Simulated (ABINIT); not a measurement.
**CdS (Greenockite): G0W0 with and without spin-orbit coupling**

Wanted: the effect of spin-orbit coupling on the quasiparticle gap of CdS (Greenockite).

Method: PBE and many-body steps on it, plane waves, in ABINIT 10.8.3.

The database entry behind the starting cell differs from later determinations by our own check (about 0.35 % long), so it need not match the best structure at ambient conditions.

## (1) The starting structure

It takes space group P6_3mc (No. 186, hexagonal). Conventional cell: a = 4.150 Å, b = 4.150 Å, c = 6.737 Å, α = 90.00°, β = 90.00°, γ = 120.00°. Nearest to Cd lie 4 S at 2.53 to 2.54 Å. Nearest to S lie 4 Cd at 2.53 to 2.54 Å. Farther neighbours and most contacts between anions are not listed.

Structure file:

```cif
data_structure
_symmetry_space_group_name_H-M 'P 1'
_symmetry_Int_Tables_number 1
_cell_length_a 4.1500
_cell_length_b 4.1500
_cell_length_c 6.7370
_cell_angle_alpha 90.000
_cell_angle_beta 90.000
_cell_angle_gamma 120.000
_cell_volume 100.48
loop_
_atom_site_label
_atom_site_type_symbol
_atom_site_fract_x
_atom_site_fract_y
_atom_site_fract_z
_atom_site_occupancy
Cd1 Cd 0.33333 0.66667 0.00000 1
Cd2 Cd 0.66667 0.33333 0.50000 1
S3 S 0.33333 0.66667 0.37500 1
S4 S 0.66667 0.33333 0.87500 1
```

The cell and positions come from the Crystallography Open Database and are kept as given unless a step says otherwise.

## (2) Empty states on the mesh, 3×3×2 mesh, 72 bands

This step: ABINIT 10.8.3; DFT, PBE, plane waves, norm-conserving pseudopotentials.

The sums over transitions need many empty states on a uniform mesh; this step solves for them.

run.abi

```
acell 3*1.0 Angstrom
rprim 
  4.149999999997 0.000000000001 0.000000000000
  -2.074999999999 3.594005425702 0.000000000000
  0.000000000000 0.000000000000 6.737000000000
ntypat 2
znucl 48 16
natom 4
typat 1 1 2 2
xred 
  0.333333333333 0.666666666667 0.000000000000
  0.666666666667 0.333333333333 0.500000000000
  0.333333333333 0.666666666667 0.375000000000
  0.666666666667 0.333333333333 0.875000000000
pp_dirpath "pseudos"
pseudos "Cd.upf, S.upf"
ecut 47
ngkpt 3 3 2
nshiftk 1
shiftk 0 0 0
kptopt 1
chksymbreak 0
iscf -2
irdden 1
istwfk *1
nband 72
nbdbuf 6
tolwfr 1e-09
nstep 60
prtvol 0
indata_prefix "in"
outdata_prefix "out"
tmpdata_prefix "tmp"
```

Run with:

```
> OMP_NUM_THREADS=1 mpirun -n 6 abinit run.abi > log
```

Numbers of over 12 decimals in the logs are rounded to 6 here.

The program printed:

```text
.Version 10.8.3 of ABINIT. v10.8.2 released Aug 2026.

 Symmetries : space group P6_3 m c (#186); Bravais hP (primitive hexag.)
[... echo of the input left out ...]
== DATASET  1 ==================================================================
-   mpi_nproc: 6, omp_nthreads: 1 (-1 if OMP is not activated)

--- !DatasetInfo
iteration_state: {dtset: 1, }
dimensions: {natom: 4, nkpt: 6, mband: 72, nsppol: 1, nspinor: 1, nspden: 1, mpw: 10458, }
cutoff_energies: {ecut:  47.0, pawecutdg:  -1.0, }
[...]
1.05078    1.05078    1.06036    1.09152    1.09152    1.12668    1.14023    1.14244
   1.14244    1.16723    1.16723    1.17376    1.23561    1.25428    1.27462    1.27571
 prteigrs : prtvol=0 or 1, do not print more k-points.

== END DATASET(S) ==============================================================
================================================================================

 -outvars: echo values of variables after computation  --------
            nband          72
             nkpt           6
          spgroup         186
 [... the other variables as echoed above ...]

 Calculation completed.
```

Run time: 22 s. Hardware: 6 MPI ranks of Arm Neoverse V2, shared host; peak memory 0.57 GiB.

This step gave:

```
gap                                                           : 1.175 eV
k of the valence top                                          : 0, 0, 0
k of the conduction bottom                                    : 0, 0, 0
least direct gap                                              : 1.175 eV
k points computed                                             : 6
lowest point of the top converged band, above the valence top : 25.80 eV
```

On this mesh the gap is 1.175 eV.

The density comes from a self-consistent run that is not shown.

## (3) Screening, 3×3×2 mesh, 66 bands, screening to 81.6 eV

The RPA dielectric matrix is built and inverted for each q.

This step: RPA screening on PBE, plane waves, norm-conserving pseudopotentials.

Edit run.abi of step 2 so:

```diff
@@ -22,10 +22,11 @@
 chksymbreak 0
-iscf -2
-irdden 1
 istwfk *1
-nband 72
-nbdbuf 6
-tolwfr 1e-09
-nstep 60
-prtvol 0
+occopt 1
+irdwfk 1
+optdriver 3
+nband 66
+ecuteps 3
+inclvkb 0
+awtr 1
+symchi 1
 indata_prefix "in"
```

Run with:

```
> OMP_NUM_THREADS=1 mpirun -n 8 abinit run.abi > log
```

The program printed:

```text
.Version 10.8.3 of ABINIT. v10.8.2 released Aug 2026.

 Symmetries : space group P6_3 m c (#186); Bravais hP (primitive hexag.)
[... echo of the input left out ...]
== DATASET  1 ==================================================================
-   mpi_nproc: 8, omp_nthreads: 1 (-1 if OMP is not activated)

--- !DatasetInfo
iteration_state: {dtset: 1, }
dimensions: {natom: 4, nkpt: 6, mband: 66, nsppol: 1, nspinor: 1, nspden: 1, mpw: 10458, }
cutoff_energies: {ecut:  47.0, pawecutdg:  -1.0, }
electrons: {nelect:   5.20000000E+01, charge:   0.00000000E+00, occopt:   1.00000000E+00, tsmear:   1.00000000E-02, }

 SCREENING: Calculation of the susceptibility and dielectric matrices

 Based on a program developped by R.W. Godby, V. Olevano, G. Onida, and L. Reining.
 Incorporated in ABINIT by V. Olevano, G.-M. Rignanese, and M. Torrent.
.Using double precision arithmetic ; gwpc =  8

[... cell and pseudopotentials left out ...]
--------------------------------------------------------------------------------

 ==== K-mesh for the wavefunctions ====
 Number of points in the irreducible wedge :     6
[... list of points left out ...]
 Together with 12 symmetry operations and time-reversal symmetry
 yields    18 points in the full Brillouin Zone.

 ==== Q-mesh for the screening function ====
 Number of points in the irreducible wedge :     6
[... list of points left out ...]
 Together with 12 symmetry operations and time-reversal symmetry
 yields    18 points in the full Brillouin Zone.

 setmesh: FFT mesh size selected  =    27x   27x   50
          total number of points  =        36450

 vcoul_init : cutoff-mode = AUXILIARY_FUNCTION
 q-points for optical limit:   1
     1)      0.000010    0.000020    0.000030

- screening: taking advantage of time-reversal symmetry
- Maximum band index for partially occupied states nbvw = 26
- Remaining bands to be divided among processors   nbcw = 40
- Number of bands treated by each node ~5

 Number of electrons calculated from density =   52.0000; Expected =   52.0000
 average of density, n =  0.076686
 r_s =    1.4602
 omega_plasma =   26.7124 [eV]

 calculating chi0 at frequencies [eV] :
  1    0.000000E+00    0.000000E+00
  2    0.000000E+00    2.671236E+01

--------------------------------------------------------------------------------
  q-point number  1        q = ( 0.000000, 0.000000, 0.000000) [r.l.u.]
--------------------------------------------------------------------------------
[... chi0 elements left out ...]
 For q-point:  0.000010 0.000020 0.000030
  dielectric constant =  14.6668
  dielectric constant without local fields =  15.5767

  Average fulfillment of the sum rule on Im[epsilon] for q-point    1 :     28.74  [%]
[... wings left out ...]
  q-point number  2        q = ( 0.333333, 0.000000, 0.000000) [r.l.u.]
--------------------------------------------------------------------------------
[... chi0 elements left out ...]
  Average fulfillment of the sum rule on Im[epsilon] for q-point    2 :     33.51  [%]

 [... 4 further q-points ...]
```

Elapsed: 6.1 s, on 8 MPI ranks; peak memory 1.6 GiB.

This step gave:

```yaml
eps_infinity_with_local_fields_on_this_mesh_along_the_program_s_q_direction: 14.67
the_same_without_local_fields: 15.58
plasma_frequency: 26.71 eV
plane_waves_in_the_screening_matrix: 159
```

Local fields lower ε∞ by 6 %. On a Γ-centred mesh this coarse the value itself is usually too large, while a short band sum pulls it down.

## (4) Scalar-relativistic

The self-energy is evaluated for the states that the input lists, and the levels follow from it, in one-shot runs by the linearised quasiparticle equation.

This step: G0W0 on PBE, plane waves, norm-conserving pseudopotentials.

Edit run.abi of step 3 so:

```diff
@@ -25,8 +25,15 @@
 irdwfk 1
-optdriver 3
+optdriver 4
 nband 66
+gwcalctyp 0
+ecutsigx 47
+symsigma 1
+nkptgw 1
+kptgw 
+  0.0000000000 0.0000000000 0.0000000000
+bdgw 
+  25 28
 ecuteps 3
-inclvkb 0
-awtr 1
-symchi 1
+irdscr 1
+ppmodel 1
 indata_prefix "in"
```

The program printed:

```text
.Version 10.8.3 of ABINIT. v10.8.2 released Aug 2026.

 Symmetries : space group P6_3 m c (#186); Bravais hP (primitive hexag.)
[... echo of the input left out ...]
== DATASET  1 ==================================================================
-   mpi_nproc: 8, omp_nthreads: 1 (-1 if OMP is not activated)

--- !DatasetInfo
iteration_state: {dtset: 1, }
dimensions: {natom: 4, nkpt: 6, mband: 66, nsppol: 1, nspinor: 1, nspden: 1, mpw: 10458, }
cutoff_energies: {ecut:  47.0, pawecutdg:  -1.0, }
electrons: {nelect:   5.20000000E+01, charge:   0.00000000E+00, occopt:   1.00000000E+00, tsmear:   1.00000000E-02, }

 SIGMA: Calculation of the GW corrections

 Based on a program developped by R.W. Godby, V. Olevano, G. Onida, and L. Reining.
 Incorporated in ABINIT by V. Olevano, G.-M. Rignanese, and M. Torrent.
.Using double precision arithmetic ; gwpc =  8

[... cell and pseudopotentials left out ...]
--------------------------------------------------------------------------------

 ==== K-mesh for the wavefunctions ====
 Number of points in the irreducible wedge :     6
[... list of points left out ...]
 Together with 12 symmetry operations and time-reversal symmetry
 yields    18 points in the full Brillouin Zone.

 ==== Q-mesh for screening function ====
 Number of points in the irreducible wedge :     6
[... list of points left out ...]
 Together with 12 symmetry operations and time-reversal symmetry
 yields    18 points in the full Brillouin Zone.

 vcoul_init : cutoff-mode = AUXILIARY_FUNCTION
 q-points for optical limit:   1
     1)      0.000010    0.000020    0.000030
 setmesh: FFT mesh size selected  =    45x   45x   80
          total number of points  =       162000

 Number of electrons calculated from density =   52.0000; Expected =   52.0000
 average of density, n =  0.076686
 r_s =    1.4602
 omega_plasma =   26.7124 [eV]

 === KS Band Gaps ===
  >>>> For spin  1
   Minimum direct gap =   1.1750 [eV], located at k-point      :   0.0000  0.0000  0.0000
   Fundamental gap    =   1.1750 [eV], Top of valence bands at :   0.0000  0.0000  0.0000
                                       Bottom of conduction at :   0.0000  0.0000  0.0000
 SIGMA fundamental parameters:
 PLASMON POLE MODEL  1
 number of plane-waves for SigmaX                10383
 number of plane-waves for SigmaC and W            159
 number of plane-waves for wavefunctions         10383
 number of bands                                    66
 number of independent spin polarizations            1
 number of spinorial components                      1
 number of k-points in IBZ                           6
 number of q-points in IBZ                           6
 number of symmetry operations                      12
 number of k-points in BZ                           18
 number of q-points in BZ                           18
 number of frequencies for dSigma/dE                 9
 frequency step for dSigma/dE [eV]                0.25
 number of omega for Sigma on real axis              0
 max omega for Sigma on real axis  [eV]           0.00
 zcut for avoiding poles [eV]                     0.10

 EPSILON^-1 parameters (SCR file):
 dimension of the eps^-1 matrix on file            159
 dimension of the eps^-1 matrix used               159
 number of plane-waves for wavefunctions         10383
 number of bands                                    66
 number of q-points in IBZ                           6
 number of frequencies                               2
 number of real frequencies                          1
 number of imag frequencies                          1

 matrix elements of self-energy operator (all in [eV])

 Perturbative Calculation

--- !SelfEnergy_ee
iteration_state: {dtset: 1, }
kpoint     : [   0.000,    0.000,    0.000, ]
spin       : 1
KS_gap     :    1.175
QP_gap     :    2.091
Delta_QP_KS:    0.916
data: !SigmaeeData |
     Band     E0 <VxcDFT>   SigX SigC(E0)      Z dSigC/dE  Sig(E)    E-E0       E
       25   4.259 -15.271 -18.229   2.874   0.786  -0.273 -15.337  -0.066   4.193
       26   4.259 -15.271 -18.229   2.874   0.786  -0.273 -15.337  -0.066   4.193
       27   5.434 -10.670  -6.577  -3.052   0.817  -0.224  -9.820   0.850   6.284
       28   7.023 -11.014  -6.546  -3.206   0.817  -0.223  -9.982   1.032   8.054

== END DATASET(S) ==============================================================
================================================================================

 -outvars: echo values of variables after computation  --------
           etotal      0.0000000000E+00
            nband          66
             nkpt           6
          spgroup         186
 [... the other variables as echoed above ...]

 Calculation completed.
```

Wall time 3.1 s (8 MPI ranks); peak memory 1.3 GiB.

Numbers from this step:

```yaml
g0w0_gap_on_the_points_computed: 2.091 eV
starting_gap_on_the_mesh: 1.175 eV
k_of_the_valence_top: 0, 0, 0
k_of_the_conduction_bottom: 0, 0, 0
z_at_the_valence_top: 0.786
z_at_the_conduction_bottom: 0.817
least_direct_g0w0_gap_on_the_computed_points: 2.091 eV
```

The gap on the mesh goes from 1.18 eV to 2.09 eV, a correction of +0.92 eV.

## (5) Empty states on the mesh, 3×3×2 mesh, 144 bands

This step: DFT, PBE with spin-orbit coupling, plane waves, norm-conserving pseudopotentials.

Edit run.abi of step 4 so:

```diff
@@ -17,2 +17,3 @@
 ecut 47
+nspinor 2
 ngkpt 3 3 2
@@ -22,18 +23,10 @@
 chksymbreak 0
+iscf -2
+irdden 1
 istwfk *1
-occopt 1
-irdwfk 1
-optdriver 4
-nband 66
-gwcalctyp 0
-ecutsigx 47
-symsigma 1
-nkptgw 1
-kptgw 
-  0.0000000000 0.0000000000 0.0000000000
-bdgw 
-  25 28
-ecuteps 3
-irdscr 1
-ppmodel 1
+nband 144
+nbdbuf 12
+tolwfr 1e-09
+nstep 60
+prtvol 0
 indata_prefix "in"
```

Run with:

```
> OMP_NUM_THREADS=1 mpirun -n 6 abinit run.abi > log
```

The program printed:

```text
.Version 10.8.3 of ABINIT. v10.8.2 released Aug 2026.

 Symmetries : space group P6_3 m c (#186); Bravais hP (primitive hexag.)
[... echo of the input left out ...]
== DATASET  1 ==================================================================
-   mpi_nproc: 6, omp_nthreads: 1 (-1 if OMP is not activated)

--- !DatasetInfo
iteration_state: {dtset: 1, }
dimensions: {natom: 4, nkpt: 6, mband: 144, nsppol: 1, nspinor: 2, nspden: 1, mpw: 10458, }
cutoff_energies: {ecut:  47.0, pawecutdg:  -1.0, }
[...]
1.14454    1.14454    1.16694    1.16694    1.16751    1.16751    1.17365    1.17365
   1.23573    1.23573    1.25394    1.25403    1.27219    1.27232    1.27692    1.28487
 prteigrs : prtvol=0 or 1, do not print more k-points.

== END DATASET(S) ==============================================================
================================================================================

 -outvars: echo values of variables after computation  --------
            nband         144
             nkpt           6
          spgroup         186
 [... the other variables as echoed above ...]

 Calculation completed.
```

Run time: 2.3 min. Hardware: 6 MPI ranks; peak memory 0.75 GiB.

This step gave:

```
gap                                                           : 1.159 eV
k of the valence top                                          : 0, 0, 0
k of the conduction bottom                                    : 0, 0, 0
least direct gap                                              : 1.159 eV
k points computed                                             : 6
lowest point of the top converged band, above the valence top : 25.81 eV
```

On this mesh the gap is 1.159 eV.

The density comes from a self-consistent run that is not shown, made with spin-orbit coupling and fully relativistic files.

## (6) Screening, 3×3×2 mesh, 132 bands, screening to 81.6 eV

This step: RPA screening on PBE with spin-orbit coupling, plane waves, norm-conserving pseudopotentials.

Edit run.abi of step 5 so:

```diff
@@ -23,10 +23,11 @@
 chksymbreak 0
-iscf -2
-irdden 1
 istwfk *1
-nband 144
-nbdbuf 12
-tolwfr 1e-09
-nstep 60
-prtvol 0
+occopt 1
+irdwfk 1
+optdriver 3
+nband 132
+ecuteps 3
+inclvkb 0
+awtr 1
+symchi 1
 indata_prefix "in"
```

Run with:

```
> OMP_NUM_THREADS=1 mpirun -n 8 abinit run.abi > log
```

The program printed:

```text
.Version 10.8.3 of ABINIT. v10.8.2 released Aug 2026.

 Symmetries : space group P6_3 m c (#186); Bravais hP (primitive hexag.)
[... echo of the input left out ...]
== DATASET  1 ==================================================================
-   mpi_nproc: 8, omp_nthreads: 1 (-1 if OMP is not activated)

--- !DatasetInfo
iteration_state: {dtset: 1, }
dimensions: {natom: 4, nkpt: 6, mband: 132, nsppol: 1, nspinor: 2, nspden: 1, mpw: 10458, }
cutoff_energies: {ecut:  47.0, pawecutdg:  -1.0, }
electrons: {nelect:   5.20000000E+01, charge:   0.00000000E+00, occopt:   1.00000000E+00, tsmear:   1.00000000E-02, }

 SCREENING: Calculation of the susceptibility and dielectric matrices

 Based on a program developped by R.W. Godby, V. Olevano, G. Onida, and L. Reining.
 Incorporated in ABINIT by V. Olevano, G.-M. Rignanese, and M. Torrent.
.Using double precision arithmetic ; gwpc =  8

[... cell and pseudopotentials left out ...]
--------------------------------------------------------------------------------

 ==== K-mesh for the wavefunctions ====
 Number of points in the irreducible wedge :     6
[... list of points left out ...]
 Together with 12 symmetry operations and time-reversal symmetry
 yields    18 points in the full Brillouin Zone.

 ==== Q-mesh for the screening function ====
 Number of points in the irreducible wedge :     6
[... list of points left out ...]
 Together with 12 symmetry operations and time-reversal symmetry
 yields    18 points in the full Brillouin Zone.

 setmesh: FFT mesh size selected  =    27x   27x   50
          total number of points  =        36450

 vcoul_init : cutoff-mode = AUXILIARY_FUNCTION
 q-points for optical limit:   1
     1)      0.000010    0.000020    0.000030

- screening: taking advantage of time-reversal symmetry
- Maximum band index for partially occupied states nbvw = 52
- Remaining bands to be divided among processors   nbcw = 80
- Number of bands treated by each node ~10

 Number of electrons calculated from density =   52.0000; Expected =   52.0000
 average of density, n =  0.076686
 r_s =    1.4602
 omega_plasma =   26.7124 [eV]

 calculating chi0 at frequencies [eV] :
  1    0.000000E+00    0.000000E+00
  2    0.000000E+00    2.671236E+01

--------------------------------------------------------------------------------
  q-point number  1        q = ( 0.000000, 0.000000, 0.000000) [r.l.u.]
--------------------------------------------------------------------------------
[... chi0 elements left out ...]
 For q-point:  0.000010 0.000020 0.000030
  dielectric constant =  14.6938
  dielectric constant without local fields =  15.6035

  Average fulfillment of the sum rule on Im[epsilon] for q-point    1 :     28.77  [%]
[... wings left out ...]
  q-point number  2        q = ( 0.333333, 0.000000, 0.000000) [r.l.u.]
--------------------------------------------------------------------------------
[... chi0 elements left out ...]
  Average fulfillment of the sum rule on Im[epsilon] for q-point    2 :     33.53  [%]

 [... 4 further q-points ...]
```

Run time: 41 s. Hardware: 8 MPI ranks; peak memory 4.8 GiB.

Numbers from this step:

```
ε∞ with local fields, on this mesh, along the program's q direction : 14.69
the same without local fields                                       : 15.60
plasma frequency                                                    : 26.71 eV
plane waves in the screening matrix                                 : 159
```

[end of part 1 of 2]

[Paths, hosts, dates, memory and timing lines, banners, echoed tables and standing remarks are left out of the program output.]

[Logs are printed without paths, hosts, clocks, repeated set-up lines and the standing remarks that a program may print on its own settings, such as how far it seeks lower states.]

[Runs of the session that timed out or met a known fault of the program may be left out.]

[Hosts, paths, dates, database ids (printed as entryN), source tags and the programs' standing remarks are cut or masked in the printed files.]

[G0W0 gaps are taken among the corrected bands and points alone; a level outside them can change the order at an edge.]

[Where the unnamed code stands beside ABINIT at settings called matched, ABINIT's density can come from a denser mesh and the files from another edition; pairs whose starting gaps differed by over 0.03 eV were left out, so agreement reads better than it is.]
